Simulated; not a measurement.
## Polarisability and absorbance of two-dimensional MgVOF2 (model structure)

Wanted: the polarisability per area and the absorbance of a MgVOF2 (model structure) sheet. The cell was made here by substitution or stacking, whether or not such a phase is known.

Program: an electronic-structure code. Level of theory: DFT, PBE, plane-wave PAW, default files, scalar-relativistic, independent-particle optical response without local fields. Results are calculated unless marked as measured.

Most raw output is cut from this account.

### Step 1. The starting structure

The cell holds 5 atoms: 1 V, 1 Mg, 2 F and 1 O. Its edges and angles: a = 3.698 Å, b = 3.360 Å, c = 29.432 Å, α = 90.0°, β = 90.0°, γ = 90.0°. All Cl replaced by F in a single layer of MgVCl2O. Vacuum lies along c. The height across the vacuum is the one that the program set for its solve, not the one typed.

### Step 2. Relaxation

The structure was built or cut out here, so it is relaxed before any spectrum is computed.

This step: DFT, PBE, plane-wave PAW, default files, scalar-relativistic, relaxation.

Input file input.yaml:

```yaml
crystal:
  lattice:
    - [3.69796008, 0.0, 0.0]
    - [0.0, 3.3597206, 0.0]
    - [0.0, 0.0, 19.28850829]
  atoms:
    - { symbol: V, position: [0.50041859, 0.0, 0.501351], spin: 2.0 }
    - { symbol: Mg, position: [0.00203253, 0.5, 0.495505] }
    - { symbol: F, position: [0.49498188, 0.5, 0.5730026] }
    - { symbol: F, position: [0.49992749, 0.5, 0.4269974] }
    - { symbol: O, position: [0.0, 0.0, 0.49838475] }
  periodic: [true, true, false]
magnetization:
  spin_polarized: true
kpoints:
  mp_grid: { grid: [7, 8, 1] }
scf:
  occupations: { method: fermi_dirac, width: 0.05 }
hamiltonian:
  xc: pbe
  pseudopotentials: { kind: paw }
output:
  forces: true
  stress: true
relax:
  f_tol: 0.02
  max_steps: 50
  cell: {}
```

Command:

```bash
> dft run input.yaml --threads 4 --pin off --max-ram 8192MiB --backend cpu --events-out ev --progress --plain --runs-dir out
```

It took 3.5 min on 4 threads of Intel Xeon 6975P-C (Granite Rapids), shared host; peak memory 1 GiB; 13 min of CPU time.

With the open boundary the program solves in a cell lengthened to 29.4 Å along the normal; volumes below are of that cell.

Step by step (22 of 29):

| step | energy less that of the first step (eV) | largest force component (eV/Å) | volume (Å³) |
| --- | --- | --- | --- |
| 1 | 0.0000 | 1.2852 | 365.67 |
| 2 | -1.6856 | 0.4261 | 400.88 |
| 4 | -2.2654 | 0.1965 | 442.47 |
| 5 | -2.2727 | 0.2322 | 444.58 |
| 6 | -2.3449 | 0.3866 | 450.50 |
| 8 | -2.6560 | 0.2680 | 424.40 |
| 9 | -2.7630 | 0.7656 | 409.80 |
| 10 | -2.9826 | 0.4807 | 392.86 |
| 12 | -3.1424 | 0.1972 | 375.95 |
| 13 | -3.1449 | 0.3407 | 379.99 |
| 14 | -3.1695 | 0.0578 | 379.46 |
| 16 | -3.1861 | 0.2422 | 391.52 |
| 17 | -3.1750 | 0.1769 | 397.84 |
| 18 | -3.2079 | 0.0382 | 388.33 |
| 20* | -3.3275 | 0.0187 | 389.06 |
| 21 | -3.3601 | 0.0362 | 395.07 |
| 22 | -3.3620 | 0.0735 | 399.01 |
| 24 | -3.3627 | 0.0148 | 399.82 |
| 25 | -3.3634 | 0.0126 | 399.12 |
| 26* | -3.3725 | 0.0126 | 399.12 |
| 28 | -3.3725 | 0.0046 | 399.63 |
| 29* | -3.3728 | 0.0046 | 399.63 |

Relaxation steps marked * repeat the geometry before them on a plane-wave basis chosen anew for their cell, so energy and pressure can jump there. Other such steps can lie between the rows shown. Relaxation step 17 was tried and not accepted.

Forces are held to the 2 operations that the run works with; a distortion that breaks them can't arise in this run.

| cell as run | before | after | change |
| --- | --- | --- | --- |
| a (Å) | 3.698 | 3.399 | -8.1 % |
| b (Å) | 3.360 | 3.994 | +18.9 % |

The atoms that moved most (Å, along periodic axes as changes of fractional coordinates times the final cell, across vacuum about the mean position):

| atom | dx | dy | dz | length |
| --- | --- | --- | --- | --- |
| V1 | -0.003 | 0.000 | 1.000 | 1.000 |
| Mg2 | -0.008 | 0.000 | -0.624 | 0.624 |
| F3 | 0.015 | 0.000 | -0.314 | 0.314 |
| F4 | -0.001 | 0.000 | -0.193 | 0.193 |
| O5 | -0.002 | 0.000 | 0.130 | 0.130 |

The relaxed structure:

```xyz
5
Lattice="3.3992 0.0000 0.0000 0.0000 3.9943 0.0000 0.0000 0.0000 29.4324" Properties=species:S:1:pos:R:3
V     1.6977    0.0000   10.6706
Mg   -0.0015    1.9972    8.9336
F     1.6973    1.9972   10.7385
F     1.6984    1.9972    8.0436
O    -0.0020    0.0000    9.7431
```

The relaxation ends with a largest force component of 0.0046 eV/Å.

### Step 3. Ground state and bands

The self-consistent density comes first; it also tells whether there is a gap, which decides the occupations and the need for a Drude term.

This step: DFT, PBE, plane-wave PAW, default files, scalar-relativistic, ground state.

Input file input.yaml:

```yaml
crystal:
  lattice:
    - [3.3992398194, 0.0, 0.0]
    - [0.0, 3.9943476858, 0.0]
    - [0.0, 0.0, 29.4324450212]
  atoms:
    - { symbol: V, position: [0.4994248713, 0.0, 0.362545738], spin: 2.0 }
    - { symbol: Mg, position: [-0.0004477451, 0.5, 0.303529313] }
    - { symbol: F, position: [0.4993281226, 0.5, 0.3648537318] }
    - { symbol: F, position: [0.4996325338, 0.5, 0.2732908115] }
    - { symbol: O, position: [-0.0005772926, 0.0, 0.3310326539] }
  periodic: [true, true, false]
magnetization:
  spin_polarized: true
kpoints:
  mp_grid: { grid: [8, 7, 1] }
  band_path:
    path:
      - [0.0, 0.0, 0.0]
      - [0.5, 0.0, 0.0]
      - [0.5, 0.5, 0.0]
      - [0.0, 0.5, 0.0]
      - [0.0, 0.0, 0.0]
      - [0.5, 0.5, 0.0]
    npoints: 12
scf:
  occupations: { method: fermi_dirac, width: 0.05 }
  n_extra_bands: 9
hamiltonian:
  xc: pbe
  pseudopotentials: { kind: paw }
output:
  forces: true
  stress: true
  populations: true
  write_bands: true
```

It took 26 s on 4 threads; peak memory 1.2 GiB.

Numbers from this step:

* free energy: -7024.3507 eV
* Fermi energy: -3.623 eV
* magnetization: 3.000 μB
* absolute magnetization: 3.098 μB
* site moments: 1.924, 9.66e-4, 0.02904, 0.005804, -0.02570 μB
* electrons: 43
* symmetry operations: 2
* gap on the path: 0 eV

There are states at the Fermi level within the smearing, so the occupations stay smeared and the carriers get a Drude term. The cell is left with forces up to 0.05 eV/Å after its relaxation.

Both spins together. Electronic bands along the path, in eV, zero at the Fermi level; # counts the bands kept:

| point | #18 | #19 | #20 | #21 | #22 | #23 | #24 | #25 |
| --- | --- | --- | --- | --- | --- | --- | --- | --- |
| Γ | -4.98 | -0.98 | -0.93 | -0.56 | 0.58 | 0.80 | 1.47 | 1.66 |
| halfway | -5.05 | -1.10 | -0.64 | -0.21 | 0.26 | 1.23 | 1.36 | 1.49 |
| X | -4.62 | -0.99 | -0.83 | -0.69 | -0.16 | 1.06 | 1.15 | 1.60 |
| halfway | -4.67 | -0.80 | -0.67 | -0.61 | 0.02 | 1.11 | 1.71 | 1.87 |
| S | -4.76 | -0.76 | -0.65 | -0.23 | 0.23 | 1.17 | 1.81 | 2.35 |
| halfway | -4.88 | -0.50 | -0.32 | 0.21 | 0.37 | 2.00 | 2.05 | 2.06 |
| Y | -5.21 | -0.64 | -0.24 | -0.05 | 1.63 | 1.87 | 1.91 | 2.32 |
| halfway | -5.18 | -0.80 | -0.58 | -0.36 | 1.09 | 1.52 | 1.89 | 1.98 |
| Γ | -4.98 | -0.98 | -0.93 | -0.56 | 0.58 | 0.80 | 1.47 | 1.66 |
| halfway | -4.89 | -0.75 | -0.54 | -0.05 | 0.35 | 1.63 | 1.79 | 1.85 |
| S | -4.76 | -0.76 | -0.65 | -0.23 | 0.23 | 1.17 | 1.81 | 2.35 |

### Step 4. Spectrum

With the density converged, the vertical transitions are summed over the zone.

This step: DFT, PBE, plane-wave PAW, default files, scalar-relativistic, independent-particle optical response without local fields.

input.yaml, the sections that differ from step 3:

```yaml
kpoints:
  mp_grid: { grid: [10, 9, 1] }
scf:
  occupations: { method: fermi_dirac, width: 0.1 }
output:
  optics:
    e_range: [0, 20]
    de: 0.05
    sigma: 0.1
    drude_damping: 0.05
    nscf_kmesh: { grid: [14, 12, 1] }
    bands: { spectra_wanted_up_to: 20 }
# crystal, magnetization, hamiltonian: as in step 3
```

Run time: 8.2 min. Hardware: 4 threads; peak memory 5.1 GiB; 24 min of CPU time.

Numbers from this step:

```
absolute magnetization                              : 3.096 μB
site moments                                        : 1.923, 0.001011, 0.02903, 0.005848, -0.02496 μB
strongest absorbance peak                           : 7.051 eV
peak absorbance                                     : 8.203 %
bands summed                                        : 170
spectra valid up to                                 : 30.99 eV
program's estimate of the k-sum error in Im epsilon : 0.06 %
electrons in the f-sum                              : 20.77
```

The absorbance of the free sheet has structure finer than the step of the table below, so its rows give means over 1 eV, whole bins alone (the curve runs from 0.3 to 20 eV). Peaks (eV: height): E ∥ x 2.5: 4.55, 6.6: 8.03, 7.0: 8.20, 9.2: 4.16, 15.3: 5.98, 17.0: 5.18, 19.7: 4.73; E ∥ y 7.7: 3.74, 9.2: 7.69, 10.4: 9.45, 16.1: 5.94, 19.7: 5.04.

Absorbance of the free sheet against photon energy; means over each step:

| photon energy (eV) | E ∥ x (%) | E ∥ y (%) |
| --- | --- | --- |
| 1 | 1.05 | 0.237 |
| 2 | 1.55 | 0.321 |
| 3 | 1.38 | 0.245 |
| 4 | 0.390 | 0.331 |
| 5 | 0.374 | 0.688 |
| 6 | 2.19 | 1.28 |
| 7 | 7.00 | 2.52 |
| 8 | 5.01 | 3.01 |
| 9 | 3.48 | 5.48 |
| 10 | 3.49 | 6.84 |
| 11 | 3.19 | 5.76 |
| 12 | 3.03 | 4.80 |
| 13 | 3.56 | 4.15 |
| 14 | 4.42 | 4.46 |
| 15 | 5.30 | 5.03 |
| 16 | 4.48 | 5.38 |
| 17 | 4.69 | 4.85 |
| 18 | 3.72 | 4.18 |
| 19 | 4.15 | 4.12 |

The Im polarisability per area has structure finer than the step of the table below, so its rows give means over 0.5 eV, whole bins alone (the curve runs from 0.3 to 20 eV). Peaks (eV: height): E ∥ x 0.50: 7.85, 2.50: 2.94, 6.60: 2.08; E ∥ y 1.35: 0.552, 2.50: 0.502, 5.95: 0.514, 7.65: 0.796, 9.20: 1.43, 10.35: 1.58.

Table of Im polarisability per area by photon energy; means over each step:

| photon energy (eV) | E ∥ x (Å) | E ∥ y (Å) |
| --- | --- | --- |
| 1.0 | 1.40 | 0.281 |
| 1.5 | 0.434 | 0.337 |
| 2.0 | 0.959 | 0.224 |
| 2.5 | 2.16 | 0.310 |
| 3.0 | 0.469 | 0.0737 |
| 3.5 | 0.214 | 0.111 |
| 4.0 | 0.153 | 0.105 |
| 4.5 | 0.113 | 0.183 |
| 5.0 | 0.105 | 0.201 |
| 5.5 | 0.131 | 0.261 |
| 6.0 | 0.441 | 0.389 |
| 6.5 | 1.61 | 0.364 |
| 7.0 | 1.74 | 0.625 |
| 7.5 | 1.28 | 0.707 |
| 8.0 | 1.03 | 0.582 |
| 8.5 | 0.778 | 0.516 |
| 9.0 | 0.618 | 1.15 |
| 9.5 | 0.668 | 1.16 |
| 10.0 | 0.578 | 1.04 |
| 10.5 | 0.455 | 1.26 |
| 11.0 | 0.491 | 0.835 |
| 11.5 | 0.424 | 0.767 |
| 12.0 | 0.413 | 0.670 |
| 12.5 | 0.410 | 0.539 |
| 13.0 | 0.446 | 0.529 |
| 13.5 | 0.491 | 0.489 |
| 14.0 | 0.525 | 0.527 |
| 14.5 | 0.542 | 0.550 |
| 15.0 | 0.574 | 0.553 |
| 15.5 | 0.607 | 0.564 |
| 16.0 | 0.433 | 0.580 |
| 16.5 | 0.420 | 0.496 |
| 17.0 | 0.478 | 0.482 |
| 17.5 | 0.401 | 0.446 |
| 18.0 | 0.326 | 0.370 |
| 18.5 | 0.338 | 0.353 |
| 19.0 | 0.363 | 0.351 |
| 19.5 | 0.370 | 0.385 |

The Re polarisability per area by photon energy:

| photon energy (eV) | E ∥ x (Å) | E ∥ y (Å) |
| --- | --- | --- |
| 0.5 | -11.8 | -2.13 |
| 1.0 | -4.24 | 0.121 |
| 1.5 | -0.734 | 0.223 |
| 2.0 | 0.353 | 0.530 |
| 2.5 | -0.0570 | 0.525 |
| 3.0 | -0.661 | 0.553 |
| 3.5 | -0.0567 | 0.651 |
| 4.0 | 0.227 | 0.679 |
| 4.5 | 0.433 | 0.730 |
| 5.0 | 0.669 | 0.796 |
| 5.5 | 0.879 | 0.793 |
| 6.0 | 1.52 | 0.735 |
| 6.5 | 1.63 | 0.916 |
| 7.0 | 0.636 | 0.968 |
| 7.5 | -0.125 | 0.806 |
| 8.0 | -0.0895 | 0.695 |
| 8.5 | -0.402 | 0.794 |
| 9.0 | 0.00586 | 1.13 |
| 9.5 | -0.0401 | 0.372 |
| 10.0 | -0.134 | 0.425 |
| 10.5 | -0.0532 | -0.209 |
| 11.0 | 0.0335 | -0.0928 |
| 11.5 | -0.0349 | -0.0577 |
| 12.0 | 0.0679 | -0.154 |
| 12.5 | 0.0668 | -0.0717 |
| 13.0 | 0.136 | -0.0372 |
| 13.5 | 0.105 | -0.0224 |
| 14.0 | 0.0897 | 0.0855 |
| 14.5 | 0.0588 | -0.0225 |
| 15.0 | 0.0136 | 0.0103 |
| 15.5 | -0.142 | -0.0662 |
| 16.0 | -0.136 | -0.0512 |
| 16.5 | -0.0767 | -0.175 |
| 17.0 | -0.122 | -0.135 |
| 17.5 | -0.202 | -0.175 |
| 18.0 | -0.148 | -0.186 |
| 18.5 | -0.0997 | -0.134 |
| 19.0 | -0.0978 | -0.129 |
| 19.5 | -0.131 | -0.100 |
| 20.0 | -0.187 | -0.222 |

### Step 5. What came out

```yaml
gap_on_the_path: 0 eV
strongest_absorbance_peak: 7.05 eV
peak_absorbance: 8.20 %
```

In words: At this level (PBE, independent particles) the MgVOF2 sheet is metallic or nearly so and absorbs 1.9 % of green light at normal incidence (E ∥ x). In the base run the highest peak of the absorbance, the carriers’ rise at the lowest energies apart, is 8.2 % of normally incident light, at 7.05 eV (E ∥ x, up to 20 eV). The carriers' damping of 0.05 eV is typed, not computed; it shapes the response at the lowest energies. The magnetic state comes from one start and need not be the lowest. In the base run the cell is 29.4 Å high, and the in-plane polarisability is (ε − 1) times that height over 4π; a run in another cell uses its own height. The Fermi-Dirac width of 0.1 eV acts as an electron temperature of 1200 K in the carriers' term. Besides steps told in other documents, this task had 1 step that ran out of time; those not told in a step above aren't shown.

[Logs are printed without paths, hosts, clocks, repeated set-up lines and the standing remarks that a program may print on its own settings, such as how far it seeks lower states.]

[Hosts, paths, dates, database ids (printed as entryN), source tags and the programs' standing remarks are cut or masked in the printed files.]
